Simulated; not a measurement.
Computed results, one entry a study.

```xyz
6
Lattice="-1.870 1.870 4.729 1.870 -1.870 4.729 1.870 1.870 -4.729" Properties=species:S:1:pos:R:3 pbc="T T T" subject="Quasi-harmonic thermodynamics of TiO2 (Anatase, I4_1/amd)" method="DFT LDA, scalar-relativistic, plane waves, PAW; PAW set soft_1" program="unnamed code" settings_of_one_run="cutoff 487.2 eV, 12×12×12 k-mesh, fixed occupations, search for lower states off, highest temperature 1200 K, 4×4×4 q-mesh, PAW set soft 1" cost="4 runs, 5.2 min in all on 1 × NVIDIA GB200 with 18 threads of Arm Neoverse V2, shared host (the runs of this entry)" notes="The program’s warnings: phonon interpolation lacks quadrupole term and thermal expansion settings. Between 298.15 and 1200 K the bulk modulus falls by 30 % and the Grüneisen parameter grows; in this range the quasi-harmonic approximation, which lacks anharmonicity at fixed volume, tends to overshoot." settings_of_these_figures="LDA, 487.2 eV, k 12×12×12, q 4×4×4" volume_expansion_coefficient_at_298_k="14.46 1e-6/K" c_p_at_298_k="18.55 J/mol-atom/K" entropy_at_298_k="17.03 J/mol-atom/K" isothermal_bulk_modulus_at_298_k="180.1 GPa" grueneisen_parameter_at_298_k="0.9442" volume_at_298_k="11.12 Å³/atom" principal_linear_expansion_coefficients_at_298_k="4.694, 4.885, 4.885 1e-6/K"
Ti    0.000    0.000    0.000
Ti    0.000    1.870    2.365
O     0.000    0.000    1.967
O     0.000    1.870    4.332
O     0.000    1.870    0.398
O     0.000    0.000    7.492
```

```xyz
6
Lattice="3.248 0.000 0.000 -1.624 2.813 0.000 0.000 0.000 12.742" Properties=species:S:1:pos:R:3 pbc="T T T" subject="Quasi-harmonic thermodynamics of MoSe2 (P6_3/mmc)" method="DFT LDA, scalar-relativistic, plane waves, PAW; PAW set soft_1" program="unnamed code" settings_of_one_run="cutoff 487.2 eV, 9×9×2 k-mesh, fixed occupations, search for lower states off, highest temperature 800 K, 3×3×1 q-mesh, PAW set soft 1" cost="4 runs, 98 s in all on 1 × NVIDIA GB200 with 18 threads of Arm Neoverse V2, shared host (the runs of this entry)" notes="The database entry behind the starting cell has ideal inner coordinates that were not refined. The program’s warnings: thermal expansion settings. The program warned that the phonons of some cells were interpolated without the dipole term." settings_of_these_figures="LDA, 487.2 eV, k 9×9×2, q 3×3×1" volume_expansion_coefficient_at_298_k="24.42 1e-6/K" c_p_at_298_k="22.88 J/mol-atom/K" entropy_at_298_k="28.73 J/mol-atom/K" isothermal_bulk_modulus_at_298_k="40.49 GPa" grueneisen_parameter_at_298_k="0.5109" volume_at_298_k="19.56 Å³/atom" principal_linear_expansion_coefficients_at_298_k="7.039, 7.039, 10.34 1e-6/K"
Mo    0.000    1.875    3.186
Mo    1.624    0.938    9.557
Se    0.000    1.875    7.899
Se    1.624    0.938    1.528
Se    0.000    1.875   11.214
Se    1.624    0.938    4.843
```

[Logs are printed without paths, hosts, clocks, repeated set-up lines and the standing remarks that a program may print on its own settings, such as how far it seeks lower states.]

[Hosts, paths, dates, database ids (printed as entryN), source tags and the programs' standing remarks are cut or masked in the printed files.]

[A step with changed settings may run another functional than the one named; its input shows which.]
